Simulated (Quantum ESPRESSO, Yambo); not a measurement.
ZrS2 (P-3m1), treated twice.

```xyz
3
Lattice="3.6914 0.0000 0.0000 -1.8457 3.1968 0.0000 0.0000 0.0000 6.0411" Properties=species:S:1:pos:R:3 pbc="T T T"
Zr    0.0000    0.0000    0.0000
S     1.8457    1.0656    4.6038
S     0.0000    2.1312    1.4372
```

The cell and positions are those that the Materials Project relaxed with its own functionals (PBE, PBE+U or r2SCAN), kept fixed.

The first (Yambo, G0W0 on PBE, norm-conserving files, 6×6×4 mesh, 133 bands, screening to 136.1 eV, Godby-Needs plasmon pole) moved the gap on the mesh from 1.07 eV to 2.13 eV.

Question: What gap does the second give (Yambo, one-shot COHSEX on PBE, norm-conserving files, 6×6×4 mesh, 133 bands, screening to 136.1 eV, static)?

2.70 eV, that is +0.57 eV from the first. The static limit lacks the factor Z and usually overshoots.

In the one-shot COHSEX run levels were corrected at 2 k points alone, so a gap called «on the mesh» is the least over those, and an edge elsewhere would be missed.

The many-body steps are scalar-relativistic: spin-orbit coupling is not in them.

Wall times in the study that this comes from, which may hold more runs than are used here (PBE, ZrS2, 3 atoms, k-mesh 6×6×4, cutoff 58 Ry), all on 4 MPI ranks of Arm Neoverse V1, shared host:

| program | run | bands | wall time |
| --- | --- | --- | --- |
| Quantum ESPRESSO's pw.x | SCF | – | 9.1 s |
| Quantum ESPRESSO's pw.x | states at fixed density | 309 | 96 s |

Each time is that of one step. Some steps read the files of earlier runs, which need not all be listed here.

[Paths, hosts, dates, memory and timing lines, banners, echoed tables and standing remarks are left out of the program output.]

[Logs are printed without paths, hosts, clocks, repeated set-up lines and the standing remarks that a program may print on its own settings, such as how far it seeks lower states.]

[Runs of the session that timed out or met a known fault of the program may be left out.]

[Hosts, paths, dates, database ids (printed as entryN), source tags and the programs' standing remarks are cut or masked in the printed files.]

[This study's Quantum ESPRESSO runs used version 7.5.]
